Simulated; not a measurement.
## BaZrO3: convergence and level of theory in optics

Settings are changed, step by step, from a base run on BaZrO3.

Calculated with an electronic-structure code; DFT, PBE, plane-wave PAW, default files, scalar-relativistic, independent-particle optical response without local fields.

### Step 1. Set-up

Symmetry: Pm-3m, No. 221, cubic system. The conventional cell has a = 4.191 Å, b = 4.191 Å, c = 4.191 Å, α = 90.00°, β = 90.00°, γ = 90.00°. Nearest to Ba lie 12 O at 2.96 Å. Nearest to Zr lie 6 O at 2.10 Å. O has 2 Zr at 2.10 Å and 4 Ba at 2.96 Å nearest. Farther neighbours and most contacts between anions are not listed.

### Step 2. Spectrum

The spectrum is a sum over vertical transitions between filled and empty bands at the fixed density, so many empty bands are needed.

input.yaml

```yaml
crystal:
  lattice:
    - [4.19134, 0.0, 0.0]
    - [0.0, 4.19134, 0.0]
    - [0.0, 0.0, 4.19134]
  atoms:
    - { symbol: Ba, position: [0.0, 0.0, 0.0] }
    - { symbol: Zr, position: [0.5, 0.5, 0.5] }
    - { symbol: O, position: [0.5, 0.5, 0.0] }
    - { symbol: O, position: [0.5, 0.0, 0.5] }
    - { symbol: O, position: [0.0, 0.5, 0.5] }
kpoints:
  mp_grid: { grid: [5, 5, 5] }
scf:
  occupations: { method: fixed }
hamiltonian:
  xc: pbe
  pseudopotentials: { kind: paw }
output:
  optics:
    e_range: [0, 22]
    de: 0.05
    sigma: 0.1
    nscf_kmesh: { grid: [8, 8, 8] }
    bands: { spectra_wanted_up_to: 22 }
```

Command:

```console
dft run input.yaml --threads 4 --pin off --max-ram 8192MiB --backend cpu --events-out ev --progress --plain --runs-dir out
```

Numbers of over 12 decimals in the logs are rounded to 6 here.

Output:

```text
[...]
Crystal: 5 atoms, lattice volume = 73.631 Å³
Basis set: ecut = 420 eV, 1419 PW (Γ)
Bands: 25, of which v1, the nominal top of the filled ones, is band 20 counted from 1 (19 counted from 0)
[...]
Space group: Pm-3m (ITA 221), of the structure as read, at distance tolerance 4.2e-5 Å
k-points: 10 of 125
[...]
preconditioner: auto → Resta (q_TF=auto, 2.464 Å⁻¹)  ε∞=3.7  [insulator: Δε(μ)=3.333 eV  Ē_g=16.142 eV  n_scr=18 (ndim 8)  ℏωp=26.7 eV  f_vac=0.000  ε∞_Penn≈3.7]
[...]
SCF 1 converged in 10 iterations: F = -11844.669869 eV  dr2 = 7.74e-14
[...]
SCF converged after 10 iterations
Free energy (F): -11844.669869 eV
[...]
Fermi energy:    9.724840 eV
[...]
(head of the table of spectra)
# eps_inf(xx yy zz) = 4.985643 4.985643 4.985643
# eps_inf_bands = all
# eps_inf_summed_bands(xx yy zz) = 4.932874 4.932874 4.932874
# eps_inf_completed(xx yy zz) = 4.985643 4.985643 4.985643
# k_sum = mesh_cells
# eps2_relative_error = 0.0007
# eps_inf_relative_error = 0.0038
# f_sum_n_eff(xx yy zz) = 30.014753 30.014753 30.014753 of n_electrons = 40.000000
# f_sum_n_eff_momentum_only(xx yy zz) = 27.652160 27.652160 27.652160
# n_bands = 65
# n_bands_set_by = photon_energy
# valid_up_to_ev = 28.887103
# evaluated_top_ev = 80.350000
# all_electron_strengths = true
# band_completion = completed
# lanczos_steps = 7
# wanted_up_to_ev = 22.000000
# change_inside_cells = 0.0006 (estimated)
```

The job ended after 14 s (4 threads of Arm Neoverse V2, shared host; peak memory 1.1 GiB; 54 s of CPU time).

Read-outs, printed or worked out from the files:

| Property | Result |
| --- | --- |
| electronic dielectric constant ε∞, mean over x, y and z (by symmetry where fewer were run) | 4.986 |
| absorption onset, first axis (α over 10⁴ cm⁻¹, or the direct gap if that lies higher) | 3.491 eV |
| main peak of Im epsilon, first axis | 6.288 eV |
| photocurrent from vertical transitions in a film 500 nm thick on a perfect mirror (two passes), AM1.5G, no front reflection, all carriers collected | 0.4452 mA/cm² |
| least direct gap on the mesh | 3.435 eV |
| bands summed | 65 |
| spectra valid up to | 28.89 eV |
| program's estimate of the k-sum error in Im epsilon | 0.07 % |
| electrons in the f-sum | 30.01 |

The Im ε, any direction has structure finer than the step of the table below, so its rows give means over 1 eV, whole bins alone (the curve runs from 0 to 22 eV). Peaks (eV: height): 6.3: 9.45, 8.0: 8.03, 9.4: 7.19, 19.0: 4.70.

The Im ε, any direction by photon energy; means over each step:

| photon energy (eV) | Im ε, any direction |
| --- | --- |
| 2 | 0 |
| 3 | 0.0113 |
| 4 | 1.05 |
| 5 | 3.62 |
| 6 | 6.78 |
| 7 | 3.37 |
| 8 | 5.89 |
| 9 | 5.38 |
| 10 | 5.56 |
| 11 | 2.76 |
| 12 | 1.39 |
| 13 | 0.927 |
| 14 | 0.903 |
| 15 | 0.730 |
| 16 | 1.86 |
| 17 | 2.85 |
| 18 | 3.68 |
| 19 | 3.34 |
| 20 | 1.39 |
| 21 | 1.59 |

### Step 3. Sum at the mesh points, 8×8×8

How good is the plain sum over mesh points?

Edit input.yaml of step 2 so:

```diff
@@ -24,2 +24,3 @@
     nscf_kmesh: { grid: [8, 8, 8] }
+    kdotp_interpolation: "off"
     bands: { spectra_wanted_up_to: 22 }
```

Output:

```text
[...]
Crystal: 5 atoms, lattice volume = 73.631 Å³
Basis set: ecut = 420 eV, 1419 PW (Γ)
Bands: 25, of which v1, the nominal top of the filled ones, is band 20 counted from 1 (19 counted from 0)
[...]
k-points: 10 of 125
[...]
SCF 1 converged in 10 iterations: F = -11844.669869 eV  dr2 = 7.74e-14
[...]
SCF converged after 10 iterations
Free energy (F): -11844.669869 eV
[...]
Fermi energy:    9.724840 eV
[...]
(head of the table of spectra)
# eps_inf(xx yy zz) = 4.985846 4.985846 4.985846
# eps_inf_bands = all
# eps_inf_summed_bands(xx yy zz) = 4.933077 4.933077 4.933077
# eps_inf_completed(xx yy zz) = 4.985846 4.985846 4.985846
# k_sum = mesh_points (output.optics.kdotp_interpolation: off)
# eps_inf_relative_error = 0.0055
# f_sum_n_eff(xx yy zz) = 30.010414 30.010414 30.010414 of n_electrons = 40.000000
# f_sum_n_eff_momentum_only(xx yy zz) = 27.649201 27.649201 27.649201
# n_bands = 65
# n_bands_set_by = photon_energy
# valid_up_to_ev = 28.887103
# evaluated_top_ev = 80.250000
# all_electron_strengths = true
# band_completion = completed
# lanczos_steps = 7
# wanted_up_to_ev = 22.000000
```

It took 5.5 s on 4 threads; peak memory 0.48 GiB; 19 s of CPU time.

The sum runs over mesh points 0.19 Å⁻¹ apart with no interpolation, so peaks are partly noise of the mesh and static values carry its error.

The Im ε has structure finer than the step of the table below, so its rows give means over 1 eV, whole bins alone (the curve runs from 0 to 22 eV). Peaks (eV: height): base run 6.3: 9.45, 8.0: 8.03, 9.4: 7.19, 19.0: 4.70; sum at the mesh points, 8×8×8 4.8: 5.12, 5.5: 7.09, 6.3: 11.7, 7.8: 8.93, 9.5: 7.33, 10.2: 6.61, 19.0: 4.37.

The runs together. Table of Im ε by photon energy; means over each step:

| photon energy (eV) | base run | sum at the mesh points, 8×8×8 |
| --- | --- | --- |
| 2 | 0 | 0 |
| 3 | 0.0113 | 0.0334 |
| 4 | 1.05 | 0.968 |
| 5 | 3.62 | 3.61 |
| 6 | 6.78 | 6.90 |
| 7 | 3.37 | 3.28 |
| 8 | 5.89 | 5.83 |
| 9 | 5.38 | 5.53 |
| 10 | 5.56 | 5.72 |
| 11 | 2.76 | 2.54 |
| 12 | 1.39 | 1.37 |
| 13 | 0.927 | 1.02 |
| 14 | 0.903 | 0.815 |
| 15 | 0.730 | 0.757 |
| 16 | 1.86 | 1.92 |
| 17 | 2.85 | 2.76 |
| 18 | 3.68 | 3.74 |
| 19 | 3.34 | 3.30 |
| 20 | 1.39 | 1.40 |
| 21 | 1.59 | 1.62 |

ε∞ stays at 4.99 and the least direct gap stays at 3.43 eV, in 38 % of the base run's time.

### Step 4. Norm-conserving files

Against step 2, at the same geometry, the potentials and the cutoff change.

Another family of potentials for the same physics.

This step: DFT, PBE, plane waves, norm-conserving files, scalar-relativistic, independent-particle optical response without local fields.

Edit input.yaml of step 3 so:

```diff
@@ -17,3 +17,3 @@
   xc: pbe
-  pseudopotentials: { kind: paw }
+  pseudopotentials: { kind: nc }
 output:
@@ -24,3 +24,2 @@
     nscf_kmesh: { grid: [8, 8, 8] }
-    kdotp_interpolation: "off"
     bands: { spectra_wanted_up_to: 22 }
```

The cutoff isn't typed and follows the default for these files.

Output:

```text
[...]
Crystal: 5 atoms, lattice volume = 73.631 Å³
Basis set: ecut = 1240 eV, 7153 PW (Γ)
Bands: 25, of which v1, the nominal top of the filled ones, is band 20 counted from 1 (19 counted from 0)
[...]
k-points: 10 of 125
[...]
SCF 1 converged in 8 iterations: F = -3540.393842 eV  dr2 = 1.47e-8
[...]
SCF converged after 8 iterations
Free energy (F): -3540.393842 eV
[...]
Fermi energy:    9.787031 eV
[...]
(head of the table of spectra)
# eps_inf(xx yy zz) = 4.993133 4.993133 4.993133
# eps_inf_bands = all
# eps_inf_summed_bands(xx yy zz) = 4.944058 4.944058 4.944058
# eps_inf_completed(xx yy zz) = 4.993133 4.993133 4.993133
# k_sum = mesh_cells
# eps2_relative_error = 0.0007
# eps_inf_relative_error = 0.0039
# f_sum_n_eff(xx yy zz) = 30.583729 30.583729 30.583729 of n_electrons = 40.000000
# f_sum_n_eff_momentum_only(xx yy zz) = 31.624974 31.624974 31.624974
# n_bands = 66
# n_bands_set_by = photon_energy
# valid_up_to_ev = 29.446709
# evaluated_top_ev = 81.000000
# band_completion = completed
# lanczos_steps = 12
# wanted_up_to_ev = 22.000000
# change_inside_cells = 0.0006 (estimated)
```

Wall time 39 s (4 threads); peak memory 1.7 GiB; 2.5 min of CPU time.

Read-outs, printed or worked out from the files:

| Item | Value |
| --- | --- |
| electronic dielectric constant ε∞, mean over x, y and z (by symmetry where fewer were run) | 4.993 |
| absorption onset, first axis (α over 10⁴ cm⁻¹, or the direct gap if that lies higher) | 3.489 eV |
| main peak of Im epsilon, first axis | 6.291 eV |
| photocurrent from vertical transitions in a film 500 nm thick on a perfect mirror (two passes), AM1.5G, no front reflection, all carriers collected | 0.4473 mA/cm² |
| least direct gap on the mesh | 3.433 eV |
| bands summed | 66 |
| spectra valid up to | 29.45 eV |
| electrons in the f-sum | 30.58 |

The Im ε has structure finer than the step of the table below, so its rows give means over 0.5 eV, whole bins alone (the curve runs from 0 to 22 eV). Peaks (eV: height): base run 6.30: 9.45, 8.00: 8.03, 9.40: 7.19, 19.00: 4.70; norm-conserving files 6.30: 9.41, 8.00: 8.00, 9.40: 7.22, 19.00: 4.85.

The runs together. The Im ε by photon energy; means over each step:

| photon energy (eV) | base run | norm-conserving files |
| --- | --- | --- |
| 3.0 | 2.3e-5 | 2.4e-5 |
| 3.5 | 0.189 | 0.190 |
| 4.0 | 0.960 | 0.959 |
| 4.5 | 2.32 | 2.32 |
| 5.0 | 3.60 | 3.59 |
| 5.5 | 4.89 | 4.88 |
| 6.0 | 6.70 | 6.64 |
| 6.5 | 6.71 | 6.71 |
| 7.0 | 2.80 | 2.79 |
| 7.5 | 3.69 | 3.64 |
| 8.0 | 7.23 | 7.20 |
| 8.5 | 4.58 | 4.59 |
| 9.0 | 5.02 | 5.01 |
| 9.5 | 6.83 | 6.85 |
| 10.0 | 5.58 | 5.62 |
| 10.5 | 3.98 | 4.01 |
| 11.0 | 2.64 | 2.65 |
| 11.5 | 2.05 | 2.04 |
| 12.0 | 1.27 | 1.27 |
| 12.5 | 1.17 | 1.17 |
| 13.0 | 0.907 | 0.863 |
| 13.5 | 0.776 | 0.771 |
| 14.0 | 0.994 | 1.00 |
| 14.5 | 0.702 | 0.702 |
| 15.0 | 0.662 | 0.666 |
| 15.5 | 1.14 | 1.16 |
| 16.0 | 1.96 | 1.98 |
| 16.5 | 2.36 | 2.39 |
| 17.0 | 2.83 | 2.88 |
| 17.5 | 3.51 | 3.57 |
| 18.0 | 3.58 | 3.67 |
| 18.5 | 3.56 | 3.66 |
| 19.0 | 3.87 | 4.00 |
| 19.5 | 1.93 | 1.98 |
| 20.0 | 1.32 | 1.34 |
| 20.5 | 1.47 | 1.52 |
| 21.0 | 1.74 | 1.77 |
| 21.5 | 1.22 | 1.22 |

ε∞ stays at 4.99, the least direct gap stays at 3.43 eV, the onset stays at 3.49 eV and the main peak stays at 6.29 eV, at 2.7 times the base run's time.

### Step 5. Cost and result

Times are for 4 threads of Arm Neoverse V2, shared host. The series side by side:

| no. | run | electronic dielectric constant ε∞, mean over x, y and z (by symmetry where fewer were run) | least direct gap on the mesh (eV) | time | memory (GiB) |
| --- | --- | --- | --- | --- | --- |
| 1 | spectrum | 4.986 | 3.435 | 14 s | 1.1 |
| 2 | sum at the mesh points, 8×8×8 (k not converged) | 4.986 | 3.435 | 5.5 s | 0.48 |
| 3 | norm-conserving files | 4.993 | 3.433 | 39 s | 1.7 |

### Step 6. Outcome

```json
{
  "electronic dielectric constant ε∞, mean over x, y and z (by symmetry where fewer were run) (independent particles)": "4.99",
  "absorption onset, first axis (α over 10⁴ cm⁻¹, or the direct gap if that lies higher)": "3.49 eV",
  "main peak of Im epsilon, first axis": "6.29 eV",
  "photocurrent from vertical transitions in a film 500 nm thick on a perfect mirror (two passes), AM1.5G, no front reflection, all carriers collected": "0.445 mA/cm²"
}
```

In words: ε∞ changes by under 1 % in “norm-conserving files” and “sum at the mesh points, 8×8×8”. The absorption coefficient passes 10⁴ cm⁻¹ at 3.49 eV, in the ultraviolet, so the visible is passed. Excitons and phonon-assisted transitions are missing, and so are local fields; PBE gaps are as a rule too small, which pulls the onset down and ε∞ up. In the base run ε includes the program's bounded estimate of what the bands above those summed add. Spin-orbit coupling is left out although heavy atoms are present.

[Logs are printed without paths, hosts, clocks, repeated set-up lines and the standing remarks that a program may print on its own settings, such as how far it seeks lower states.]

[Hosts, paths, dates, database ids (printed as entryN), source tags and the programs' standing remarks are cut or masked in the printed files.]
